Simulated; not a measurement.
## SiO2 (P3_121): F_O, q = 0

One charge state (0) of a substitutional impurity in SiO2 (P3_121), run in a cell of 72 host atoms with 1 O taken out and 1 F put in.

Main program and level: unnamed code; plane-wave PAW DFT, r2SCAN, HSE06 and PBE0 form with 0.4 exact exchange; relaxation and single points of a defect supercell.

**1. Starting point**

The cell holds 72 atoms: 24 Si, 47 O and 1 F. Cell: a = 9.842 Å, b = 9.842 Å, c = 10.833 Å, α = 90.0°, β = 90.0°, γ = 120.0°. It derives from SiO2 (space group P3_121). Nearest the centre at fractional (0.293, 0.428, 0.559): F14 at 0.00 Å, Si10 at 1.61 Å, Si30 at 1.62 Å, O16 at 2.62 Å, O34 at 2.62 Å, O9 at 2.62 Å, O35 at 2.64 Å, O4 at 2.65 Å.

As a file:

```xyz
72
Lattice="9.8422 0.0000 0.0000 -4.9211 8.5236 0.0000 0.0000 0.0000 10.8331" Properties=species:S:1:pos:R:3 pbc="T T T"
Si    1.3066    2.2631    0.0000
Si   -1.1539    1.9987    3.6110
Si    2.3079    0.0000    1.8055
O     0.3072    1.7610    4.2497
O     0.7818    3.6474    0.6387
O    -1.0891    3.1152    2.4442
O     1.3715    1.1466    1.1668
O     3.2424    0.6144    2.9723
O     2.7678    2.5008    4.7778
Si    1.3066    2.2631    5.4165
Si   -1.1539    1.9987    9.0276
Si    2.3079    0.0000    7.2220
O     0.3072    1.7610    9.6663
F     0.7818    3.6474    6.0552
O    -1.0891    3.1152    7.8608
O     1.3715    1.1466    6.5833
O     3.2424    0.6144    8.3889
O     2.7678    2.5008   10.1944
Si   -1.1539    6.5249    0.0000
Si   -3.6145    6.2605    3.6110
Si   -0.1527    4.2618    1.8055
O    -2.1533    6.0228    4.2497
O    -1.6787    7.9092    0.6387
O    -3.5496    7.3770    2.4442
O    -1.0891    5.4084    1.1668
O     0.7818    4.8762    2.9723
O     0.3072    6.7626    4.7778
Si   -1.1539    6.5249    5.4165
Si   -3.6145    6.2605    9.0276
Si   -0.1527    4.2618    7.2220
O    -2.1533    6.0228    9.6663
O    -1.6787    7.9092    6.0552
O    -3.5496    7.3770    7.8608
O    -1.0891    5.4084    6.5833
O     0.7818    4.8762    8.3889
O     0.3072    6.7626   10.1944
Si    6.2277    2.2631    0.0000
Si    3.7672    1.9987    3.6110
Si    7.2290    0.0000    1.8055
O     5.2283    1.7610    4.2497
O     5.7029    3.6474    0.6387
O     3.8320    3.1152    2.4442
O     6.2926    1.1466    1.1668
O     8.1635    0.6144    2.9723
O     7.6889    2.5008    4.7778
Si    6.2277    2.2631    5.4165
Si    3.7672    1.9987    9.0276
Si    7.2290    0.0000    7.2220
O     5.2283    1.7610    9.6663
O     5.7029    3.6474    6.0552
O     3.8320    3.1152    7.8608
O     6.2926    1.1466    6.5833
O     8.1635    0.6144    8.3889
O     7.6889    2.5008   10.1944
Si    3.7672    6.5249    0.0000
Si    1.3066    6.2605    3.6110
Si    4.7684    4.2618    1.8055
O     2.7678    6.0228    4.2497
O     3.2424    7.9092    0.6387
O     1.3715    7.3770    2.4442
O     3.8320    5.4084    1.1668
O     5.7029    4.8762    2.9723
O     5.2283    6.7626    4.7778
Si    3.7672    6.5249    5.4165
Si    1.3066    6.2605    9.0276
Si    4.7684    4.2618    7.2220
O     2.7678    6.0228    9.6663
O     3.2424    7.9092    6.0552
O     1.3715    7.3770    7.8608
O     3.8320    5.4084    6.5833
O     5.7029    4.8762    8.3889
O     5.2283    6.7626   10.1944
```

Known beforehand: the electronic dielectric constant, (2.49, 2.49, 2.52), and the static one, (4.64, 4.64, 4.86), computed on the host (DFPT, PBEsol, on the r2SCAN cell), and a cell off the functional's own equilibrium shifts the ionic part.

The cell's shortest repeat is 9.8 Å.

The total moment is held at 1 μB.

**2. Geometry, r2SCAN**

Each atom starts 0.05 Å or so off its site in a random direction. Forces are taken at one point at (¼, ¼, ¼). The electron count is odd, so at least one spin is unpaired; this run locks the moment at 1 μB.

Contents of q0_M1.relax/input.yaml:

```yaml
crystal:
  lattice:
    - [4.92110207, 0.0, 0.0]
    - [-2.46055103, 4.2617994, 0.0]
    - [0.0, 0.0, 5.41653476]
  atoms:
    - { symbol: Si, position: [0.531029, 0.531029, 0.0] }
    - { symbol: Si, position: [0.0, 0.468971, 0.666667] }
    - { symbol: Si, position: [0.468971, 0.0, 0.333333] }
    - { symbol: O, position: [0.269038, 0.413213, 0.784584] }
    - { symbol: O, position: [0.586787, 0.855825, 0.117918] }
    - { symbol: O, position: [0.144175, 0.730962, 0.451251] }
    - { symbol: O, position: [0.413213, 0.269038, 0.215416] }
    - { symbol: O, position: [0.730962, 0.144175, 0.548749] }
    - { symbol: O, position: [0.855825, 0.586787, 0.882082] }
  supercell: [2, 2, 2]
  defects: [{ substitution: { at: 13, symbol: F } }]
basis:
  ecutwfc: 500
  xc_grid: 2
hamiltonian:
  xc: r2scan
  pseudopotentials: { kind: paw, paw: { folder: soft_1 } }
kpoints:
  mp_grid: { grid: [1, 1, 1], shift: [0.25, 0.25, 0.25] }
magnetization:
  spin_polarized: true
  initial_magnetization: 1
  spin_locking: { lock_magnetization: hard }
scf:
  occupations: { method: fixed }
  max_iter: 100
output:
  forces: true
  charged_corrections:
    epsilon: [2.49, 2.49, 2.52]
    static_epsilon: [4.64, 4.64, 4.86]
    defect_position: [0.293394, 0.427912, 0.558959]
relax:
  f_tol: 0.02
  max_steps: 60
  random_displacement: { amplitude: 0.05, seed: 3008 }
checkpoint:
  write: "../q0_M1.relax.run"
  compress: false
  write_wavefunctions: true
  write_every: 100000
```

Command:

```console
dft run input.yaml --threads 8 --pin off --max-ram 18841MiB --backend cpu --events-out ev --progress --plain --runs-dir out
```

Numbers of over 12 decimals in the logs are rounded to 6 here.

Log:

```text
[... repeated set-up lines and file paths are left out, and long positions are rounded to six places ...]
Warning: This run holds its total moment fixed (magnetization.spin_locking.lock_magnetization: hard) and mixes its density by anderson or broyden (scf.mixing.algorithm, typed or taken by auto). [...]
Engine: dft, aarch64-unknown-linux-gnu
Pseudopotentials: kind: paw
Pseudopotential: Si, paw, valence charge 4, recommended cutoff 500 eV (meta_gga), soft_1/Si.paw
Pseudopotential: O, paw, valence charge 6, recommended cutoff 500 eV (meta_gga), soft_1/O.paw
Pseudopotential: F, paw, valence charge 7, recommended cutoff 500 eV (meta_gga), soft_1/F.paw
Functional definition: r2SCAN
  parameter k0 = 0.174
  parameter k1 = 0.065
  parameter a1 = 4.9479
  exchange = r2scan_x(k0 = k0, k1 = k1, a1 = a1)
  correlation = r2scan_c
Crystal: 72 atoms, lattice volume = 908.797 Å³
Basis set: ecut = 500 eV, 23025 PW (Γ), exchange–correlation on 144×144×160 points (8 copies of the dense FFT grid, shifted against one another)
Bands: 265, of which v1, the nominal top of the filled ones, is band 193 counted from 1 (192 counted from 0)
Symmetry: 1 space group operations
k-points: 1
Non-local potential: Si, projectors of the file, l = 0: 2, l = 1: 2, l = 2: 1
Non-local potential: O, projectors of the file, l = 0: 2, l = 1: 2, l = 2: 1
Non-local potential: F, projectors of the file, l = 0: 2, l = 1: 2, l = 2: 1
PAW form: soft (Blöchl's): semilocal exchange-correlation on the pseudo side does not see the compensation charge
PAW frozen core: Si, regenerated for the run's functional (the file was generated under x = pbe(κ = 0.804, μ = 0.219515), c = pbe(β = 0.066725))
PAW frozen core: O, regenerated for the run's functional (the file was generated under x = pbe(κ = 0.804, μ = 0.219515), c = pbe(β = 0.066725))
PAW frozen core: F, regenerated for the run's functional (the file was generated under x = pbe(κ = 0.804, μ = 0.219515), c = pbe(β = 0.066725))
PAW one-centre angular grid: Si, 302 points (default); XC on 160 Gauss nodes
PAW one-centre angular grid: O, 302 points (default); XC on 160 Gauss nodes
PAW one-centre angular grid: F, 302 points (default); XC on 160 Gauss nodes
Initial density: superposition of atomic densities (chi_scale 0.1, normalization cell, long waves kept (reshape's long-wave potential 0.35 eV rms))
Starting moments: Σ|m| = 1 μB on 72 of 72 sites
Initial wavefunctions: pseudopotential atomic-orbital guess
Functional: x = r2scan, c = r2scan; τ floored in thin density (d = 2e-4 eV/Å³)
SCF iter   1: F=—  HF=-42990.601453 eV  |F-HF|=—  |Δ(HF+E_count)|=         —  Δρ=6.78e-2 (↑6.70e-2 ↓6.78e-2)  dr2=1.57e2  dr2_τ=4.20e0  dr2_m=4.63e-3  M=1.000 μB ∫|m|=1.002 μB  β_m=1.20  ethr=3.10e-3  ⟨swp⟩=5.0  Hψ=1730  notcnv=0  defer=140
preconditioner: auto → Resta (q_TF=auto, 2.364 Å⁻¹)  ε∞=2.9  [insulator: Δε(μ)=0.596 eV  Ē_g=15.262 eV  n_scr=212 (ndim 8)  ℏωp=20.9 eV  f_vac=0.004  ε∞_Penn≈2.9]
spin=Collinear: Resta preconditioning applied to the charge; magnetization (m = ρ↑ − ρ↓) channel mixes plain (no charge-response kernel on spin).
SCF iter   2: F=—  HF=-42959.187551 eV  |F-HF|=—  |Δ(HF+E_count)|=    3.14e1  Δρ=3.27e-2 (↑3.27e-2 ↓3.27e-2)  dr2=4.08e1  dr2_τ=4.38e-1  dr2_m=4.86e-4  M=1.000 μB ∫|m|=1.038 μB  β_m=1.20  ethr=3.10e-3  ⟨swp⟩=3.0  Hψ=947  notcnv=0  defer=138  κ⁻¹=1.0e0(r=1)
SCF iter   3: F=—  HF=-42954.791052 eV  |F-HF|=—  |Δ(HF+E_count)|=    4.40e0  Δρ=1.67e-2 (↑1.67e-2 ↓1.67e-2)  dr2=5.55e0  dr2_τ=9.60e-2  dr2_m=3.92e-3  M=1.000 μB ∫|m|=1.037 μB  β_m=1.20  ethr=3.10e-3  ⟨swp⟩=4.0  Hψ=921  notcnv=0  defer=138  κ⁻¹=5.1e-2(r=2)
SCF iter   4: F=—  HF=-42955.236473 eV  |F-HF|=—  |Δ(HF+E_count)|=   4.45e-1  Δρ=1.04e-2 (↑1.04e-2 ↓1.03e-2)  dr2=1.71e0  dr2_τ=4.01e-2  dr2_m=1.92e-3  M=1.000 μB ∫|m|=1.052 μB  β_m=1.20  ethr=1.44e-3  ⟨swp⟩=3.0  Hψ=555  notcnv=0  defer=141  κ⁻¹=8.7e-3(r=3)
SCF iter   5: F=—  HF=-42955.423806 eV  |F-HF|=—  |Δ(HF+E_count)|=   1.87e-1  Δρ=2.52e-3 (↑2.33e-3 ↓2.52e-3)  dr2=1.90e-1  dr2_τ=2.81e-3  dr2_m=2.30e-3  M=1.000 μB ∫|m|=1.076 μB  β_m=1.20  ethr=4.43e-4  ⟨swp⟩=3.0  Hψ=789  notcnv=0  defer=141  κ⁻¹=9.8e-4(r=4)
SCF iter   6: F=—  HF=-42955.484243 eV  |F-HF|=—  |Δ(HF+E_count)|=   6.04e-2  Δρ=9.49e-4 (↑8.39e-4 ↓9.49e-4)  dr2=1.80e-2  dr2_τ=5.01e-4  dr2_m=3.59e-4  M=1.000 μB ∫|m|=1.056 μB  β_m=1.20  ethr=4.93e-5  ⟨swp⟩=3.5  Hψ=865  notcnv=0  defer=141  κ⁻¹=1.4e-4(r=5)
SCF iter   7: F=—  HF=-42955.489874 eV  |F-HF|=—  |Δ(HF+E_count)|=   5.63e-3  Δρ=5.61e-4 (↑5.61e-4 ↓5.47e-4)  dr2=7.08e-3  dr2_τ=1.77e-4  dr2_m=4.63e-5  M=1.000 μB ∫|m|=1.056 μB  β_m=1.20  ethr=4.67e-6  ⟨swp⟩=2.5  Hψ=785  notcnv=0  defer=141  κ⁻¹=5.0e-5(r=6)
SCF iter   8: F=—  HF=-42955.494941 eV  |F-HF|=—  |Δ(HF+E_count)|=   5.07e-3  Δρ=2.60e-4 (↑2.60e-4 ↓2.44e-4)  dr2=1.45e-3  dr2_τ=3.26e-5  dr2_m=1.72e-5  M=1.000 μB ∫|m|=1.056 μB  β_m=1.20  ethr=1.84e-6  ⟨swp⟩=2.0  Hψ=852  notcnv=0  defer=141  κ⁻¹=9.5e-6(r=7)
SCF iter   9: F=—  HF=-42955.496029 eV  |F-HF|=—  |Δ(HF+E_count)|=   1.09e-3  Δρ=1.09e-4 (↑1.04e-4 ↓1.09e-4)  dr2=2.64e-4  dr2_τ=5.89e-6  dr2_m=1.56e-6  M=1.000 μB ∫|m|=1.056 μB  β_m=1.20  ethr=3.75e-7  ⟨swp⟩=2.5  Hψ=784  notcnv=0  defer=141  κ⁻¹=3.1e-6(r=8)
SCF iter  10: F=—  HF=-42955.496249 eV  |F-HF|=—  |Δ(HF+E_count)|=   2.20e-4  Δρ=4.23e-5 (↑4.08e-5 ↓4.23e-5)  dr2=4.00e-5  dr2_τ=9.44e-7  dr2_m=3.60e-7  M=1.000 μB ∫|m|=1.056 μB  β_m=1.20  ethr=6.86e-8  ⟨swp⟩=2.0  Hψ=796  notcnv=0  defer=141  κ⁻¹=6.6e-7(r=8)
SCF iter  11: F=—  HF=-42955.496270 eV  |F-HF|=—  |Δ(HF+E_count)|=   2.07e-5  Δρ=2.28e-5 (↑2.24e-5 ↓2.28e-5)  dr2=1.12e-5  dr2_τ=2.85e-7  dr2_m=9.11e-8  M=1.000 μB ∫|m|=1.056 μB  β_m=1.20  ethr=2.60e-9  ⟨swp⟩=4.5  Hψ=1598  notcnv=0  κ⁻¹=2.4e-6(r=8)
SCF iter  12: F=—  HF=-42955.496278 eV  |F-HF|=—  |Δ(HF+E_count)|=   8.06e-6  Δρ=8.62e-6 (↑8.62e-6 ↓6.83e-6)  dr2=1.74e-6  dr2_τ=3.53e-8  dr2_m=7.84e-8  M=1.000 μB ∫|m|=1.056 μB  β_m=1.20  ethr=2.60e-9  ⟨swp⟩=4.5  Hψ=1471  notcnv=0  κ⁻¹=7.7e-7(r=8)
SCF iter  13: F=-42955.496278 eV  HF=-42955.496278 eV  |F-HF|=1.13e-7  |Δ(HF+E_count)|=   2.27e-7  Δρ=4.48e-6 (↑4.18e-6 ↓4.48e-6)  dr2=4.75e-7  dr2_τ=9.39e-9  dr2_m=1.08e-8  M=1.000 μB ∫|m|=1.056 μB  ethr=4.53e-10  ⟨swp⟩=3.5  Hψ=1133  notcnv=0
SCF 1 converged in 13 iterations: F = -42955.496278 eV  dr2 = 4.75e-7
  greatest PAW one-centre occupation: 0.950 electrons in one spin orbital (limit 2), on the F atom at site 13 (counted from 0), in its partial waves of l = 0
[...]
relax step  10: F+E_penalty+E_count = -42960.20805168 eV  Δ(F+E_penalty+E_count) = +3.584e-3 eV  max|allowed force component| = 4.291e-1 eV/Å  Δτ_max = 0.0931 Å  (7 SCF iters, dr2 threshold 5.64e-5 eV, rejected (line search))
relax step  11: F+E_penalty+E_count = -42960.22428885 eV  Δ(F+E_penalty+E_count) = -1.265e-2 eV  max|allowed force component| = 1.445e-1 eV/Å  Δτ_max = 0.0384 Å  (10 SCF iters, accepted)
relax step  12: F+E_penalty+E_count = -42960.22627812 eV  Δ(F+E_penalty+E_count) = -1.989e-3 eV  max|allowed force component| = 2.936e-2 eV/Å  Δτ_max = 0.0203 Å  (7 SCF iters, dr2 threshold 2.05e-6 eV, accepted)
SCF iter   1: F=—  HF=-42960.225316 eV  |F-HF|=—  |Δ(HF+E_count)|=         —  Δρ=1.43e-4 (↑1.43e-4 ↓1.42e-4)  dr2=4.20e-4  dr2_τ=1.32e-3  dr2_m=5.60e-6  M=1.000 μB ∫|m|=1.061 μB  β_m=1.20  ethr=1.11e-6  ⟨swp⟩=4.5  Hψ=1050  notcnv=0  defer=141
SCF iter   2: F=—  HF=-42960.225735 eV  |F-HF|=—  |Δ(HF+E_count)|=   4.19e-4  Δρ=1.07e-4 (↑1.06e-4 ↓1.07e-4)  dr2=2.62e-4  dr2_τ=3.51e-6  dr2_m=1.03e-7  M=1.000 μB ∫|m|=1.061 μB  β_m=1.20  ethr=1.09e-7  ⟨swp⟩=2.0  Hψ=935  notcnv=0  defer=141  κ⁻¹=1.0e0(r=1)
SCF iter   3: F=—  HF=-42960.225698 eV  |F-HF|=—  |Δ(HF+E_count)|=   3.74e-5  Δρ=4.98e-5 (↑4.98e-5 ↓4.93e-5)  dr2=5.12e-5  dr2_τ=1.35e-6  dr2_m=1.04e-7  M=1.000 μB ∫|m|=1.061 μB  β_m=1.20  ethr=6.80e-8  ⟨swp⟩=2.5  Hψ=688  notcnv=0  defer=134  κ⁻¹=6.4e-2(r=2)
SCF iter   4: F=—  HF=-42960.226456 eV  |F-HF|=—  |Δ(HF+E_count)|=   7.59e-4  Δρ=1.65e-5 (↑1.65e-5 ↓1.62e-5)  dr2=3.84e-6  dr2_τ=1.01e-7  dr2_m=1.24e-8  M=1.000 μB ∫|m|=1.061 μB  β_m=1.20  ethr=1.33e-8  ⟨swp⟩=2.0  Hψ=783  notcnv=0  defer=133  κ⁻¹=1.0e-3(r=3)
SCF iter   5: F=—  HF=-42960.226457 eV  |F-HF|=—  |Δ(HF+E_count)|=   1.14e-6  Δρ=8.31e-6 (↑8.03e-6 ↓8.31e-6)  dr2=1.02e-6  dr2_τ=2.73e-8  dr2_m=7.16e-9  M=1.000 μB ∫|m|=1.061 μB  β_m=1.20  ethr=9.97e-10  ⟨swp⟩=2.0  Hψ=689  notcnv=0  defer=133  κ⁻¹=3.9e-4(r=4)
SCF iter   6: F=—  HF=-42960.226458 eV  |F-HF|=—  |Δ(HF+E_count)|=   4.05e-7  Δρ=2.39e-6 (↑2.38e-6 ↓2.39e-6)  dr2=1.11e-7  dr2_τ=3.10e-9  dr2_m=2.32e-9  M=1.000 μB ∫|m|=1.061 μB  β_m=1.20  ethr=2.64e-10  ⟨swp⟩=2.0  Hψ=730  notcnv=0  defer=133  κ⁻¹=7.3e-5(r=5)
SCF iter   7: F=-42960.226458 eV  HF=-42960.226458 eV  |F-HF|=2.30e-8  |Δ(HF+E_count)|=   6.42e-8  Δρ=9.44e-7 (↑9.44e-7 ↓9.36e-7)  dr2=1.84e-8  dr2_τ=5.82e-10  dr2_m=2.64e-10  M=1.000 μB ∫|m|=1.061 μB  ethr=2.60e-11  ⟨swp⟩=4.0  Hψ=1498  notcnv=0
SCF 13 converged in 7 iterations: F = -42960.226458 eV  dr2 = 1.84e-8
relax step  13: F+E_penalty+E_count = -42960.22645790 eV  Δ(F+E_penalty+E_count) = -1.798e-4 eV  max|allowed force component| = 8.049e-3 eV/Å  Δτ_max = 0.0039 Å  (7 SCF iters, accepted)
NSCF: frozen V_eff on 1 k-points
the band table was solved once a step of the walk had ended and its energy, with any forces and stress, was formed, with the checks that follow a solve (2905 applications of the Hamiltonian). They found nothing against the state; [...]
iter 1 solved again at ethr=4.81e-12 eV; its pass at ethr=3.10e-3 eV (dr2=1.85e-8 eV) is discarded
SCF iter   1: F=—  HF=-42960.226458 eV  |F-HF|=—  |Δ(HF+E_count)|=         —  Δρ=9.45e-7 (↑9.45e-7 ↓9.37e-7)  dr2=1.84e-8  dr2_τ=5.81e-10  dr2_m=2.64e-10  M=1.000 μB ∫|m|=1.061 μB  β_m=1.20  ethr=4.81e-12  ⟨swp⟩=1.0  Hψ=1472  notcnv=0
SCF iter   2: F=-42960.226458 eV  HF=-42960.226458 eV  |F-HF|=1.38e-8  |Δ(HF+E_count)|=   1.11e-8  Δρ=6.86e-7 (↑6.86e-7 ↓6.84e-7)  dr2=1.09e-8  dr2_τ=2.67e-10  dr2_m=7.59e-12  M=1.000 μB ∫|m|=1.061 μB  ethr=4.79e-12  ⟨swp⟩=2.5  Hψ=924  notcnv=0
SCF 14 converged in 2 iterations: F = -42960.226458 eV  dr2 = 1.09e-8
NSCF: frozen V_eff on 1 k-points
the band table was solved once a step of the walk had ended and its energy, with any forces and stress, was formed, with the checks that follow a solve (1858 applications of the Hamiltonian). They found nothing against the state; [...]
SCF converged after 2 iterations
Stability not checked: this state was not tested for a lower state beside it, because the mixer in use, unlike msr1, does not test its closes by its own steps (another_mixer; see scf.mixing.algorithm and scf.lower_state_search)
Magnetization: 1.0000 μB (193.0000 up, 192.0000 down)
Absolute magnetization: 1.0642 μB (∫|ρ↑−ρ↓|, with the PAW one-centre terms)
Spin contamination: 0.0028 ħ² per cell (⟨S²⟩ above its minimum at these occupations)
Per-site moments (μB) at R_I (Å): [(-1.207708132346083e-5, 0.665361), (-5.768012319703207e-6, 0.665786), (2.4905023842135017e-6, 0.662749), [... 69 left out ...]
Free energy (F): -42960.226458 eV
Harris-Foulkes:  -42960.226458 eV  (|F-HF|=1.38e-8)
Internal energy: -42960.226458 eV  (E = F + TS)
E sigma→0 (E₀):  -42960.226458 eV
Fermi energy:    5.357232 (↑ 5.357232, ↓ 1.992166) eV
--- Per-component energies (eV) ---
  E_band       = -1955.896921
  E_kinetic    = 9428.678275
  E_local      = -23669.649497  (includes V_loc(G=0)·N_el)
  E_nonlocal   = 3026.415484
  E_hartree    = 8700.727513
  E_xc         = -4726.628889
  E_vxc        = -6232.377160  (∫ρ·V_xc dr)
  E_paw        = -20446.617600  (= ΣΔE_a)
  E_vpaw       = -2301.109848  (= ΣTr[D̂ρ^β])
  E_aug_tail   = 0.013566  (compensation charges beyond the density's cutoff)
  E_vtau       = 390.676789  (kinetic-family band-sum trace: ∫τ·v_τ [+ j·A + Jᵃ·Aᵃ] dr)
  E_ewald      = -15269.798291
  E_core_change = -3.367019  (= ΣΔE_core)
  E_smearing   = -0.000000  (= −TS)
  E_closure    = 0.000000  (closes the sum)
  Σ components = -42960.226458   (vs F -42960.226458, Δ=0.00e0)
--- Forces (eV/Å), atoms counted from 1 ---
  atom   1  Si    -0.00010620    -0.00124228     0.00166232
  atom   2  Si    -0.00046218     0.00107399     0.00110720
  [... 1 atom left out ...]
  atom   4  O      0.00071409     0.00211184     0.00187497
  [... 4 atoms left out ...]
  atom   9  O     -0.00271673     0.00209958    -0.00316131
  atom  10  Si     0.00096467    -0.00141518     0.00126414
  [... 3 atoms left out ...]
  atom  14  F      0.00384878    -0.00002464    -0.00270256
  atom  15  O      0.00006196     0.00206172     0.00332542
  atom  16  O      0.00030600    -0.00065534    -0.00126142
  [... 9 atoms left out ...]
  atom  26  O      0.00084793     0.00139512    -0.00049060
  [... 3 atoms left out ...]
  atom  30  Si    -0.00651030    -0.00073270     0.00166620
  [... 3 atoms left out ...]
  atom  34  O      0.00803510    -0.00075658    -0.00462625
  atom  35  O     -0.00020601     0.00018766     0.00151691
  [... 37 atoms left out ...]
  max |Σ_I F_I| component: 9.98e-4 eV/Å
--- Band table (eV) ---
  k-point 0 ↑: bands = ["-21.9736", "-18.1790", "-18.0493", "-17.9993", [... 257 left out ...] "14.8657", "14.9279", "15.0132", "15.0541"]
  k-point 0 ↓: bands = ["-21.8667", "-18.1757", "-18.0460", "-17.9957", [... 257 left out ...] "14.8970", "14.9592", "15.0279", "15.0814"]
--- Relaxed structure (13 steps of the walk, 12 accepted, 0 SCFs on fresh bases) ---
  F+E_penalty+E_count = -42960.22645790 eV   max|allowed force component| = 8.049e-3 eV/Å
  atoms:
    - { symbol: Si, position: [0.267744, 0.271336, -0.000236] }
    - { symbol: Si, position: [0.007113, 0.237025, 0.333979] }
    [... 1 atom left out ...]
    - { symbol: O, position: [0.147375, 0.213054, 0.388011] }
    [... 4 atoms left out ...]
    - { symbol: O, position: [0.428458, 0.246756, 0.439496] }
    - { symbol: Si, position: [0.282993, 0.259524, 0.489393] }
    [... 3 atoms left out ...]
    - { symbol: F, position: [0.366726, 0.442627, 0.517034] }
    - { symbol: O, position: [0.046861, 0.381867, 0.754002] }
    - { symbol: O, position: [0.214540, 0.149623, 0.610352] }
    [... 9 atoms left out ...]
    - { symbol: O, position: [0.364358, 0.577705, 0.273936] }
    [... 3 atoms left out ...]
    - { symbol: Si, position: [0.206403, 0.497103, 0.678221] }
    [... 3 atoms left out ...]
    - { symbol: O, position: [0.190663, 0.639888, 0.616132] }
    - { symbol: O, position: [0.354831, 0.572117, 0.774295] }
    [... 37 atoms left out ...]
```

Elapsed: 4.8 min, on 8 threads of Arm Neoverse V1, shared host; peak memory 3.7 GiB.

Step by step:

```
step  energy less that of the first step (eV)  largest force component (eV/Å)
   1                                   0.0000                          4.2017
   2                                  -1.7092                          2.5459
   3                                  -3.2281                          1.0991
   4                                  -3.8010                          1.9465
   5                                  -4.3268                          0.9631
   6                                  -4.5136                          0.6487
   7                                  -4.6270                          0.8771
   8                                  -4.7117                          0.4521
   9                                  -4.7154                          0.4607
  10                                  -4.7118                          0.4291
  11                                  -4.7280                          0.1445
  12                                  -4.7300                          0.0294
  13                                  -4.7302                          0.0080
```

Relaxation step 10 was tried and not accepted.

The atoms that moved most (Å, from the sites as typed, ahead of the random displacement, the mean shift of all atoms taken out):

```
atom      dx      dy      dz  length
 F14   0.654   0.123  -0.457   0.807
  O9   0.239  -0.400  -0.019   0.466
 O15  -0.324   0.138   0.305   0.466
  O8   0.221  -0.088  -0.204   0.313
 O54   0.014  -0.188   0.235   0.301
Si30  -0.258  -0.027   0.123   0.287
Si38   0.207  -0.140  -0.106   0.271
 O40   0.228  -0.055  -0.130   0.269
```

The largest force component ends at 0.0080 eV/Å, within the tolerance of 0.02 eV/Å. The energy fell by 4.73 eV, counted from the randomly displaced start.

Neighbours of F14 at the end:

```
atom  distance (Å)
Si10         1.591
  O9         2.442
Si30         2.583
  O4         2.616
 O16         2.695
 O58         2.951
 O26         2.955
 O70         3.033
 O35         3.091
```

Among the bonds that opened: Si30–F14 1.62 to 2.58 Å.

[end of part 1 of 3]

[Logs are printed without paths, hosts, clocks, repeated set-up lines and the standing remarks that a program may print on its own settings, such as how far it seeks lower states.]

[Hosts, paths, dates, database ids (printed as entryN), source tags and the programs' standing remarks are cut or masked in the printed files.]

[A defect's name tells the site on which it was built; relaxed atoms can leave that site.]

[For some hosts the program warned that the k-mesh of the response run may be too coarse for force constants and the static dielectric constant; such warnings are not shown here.]
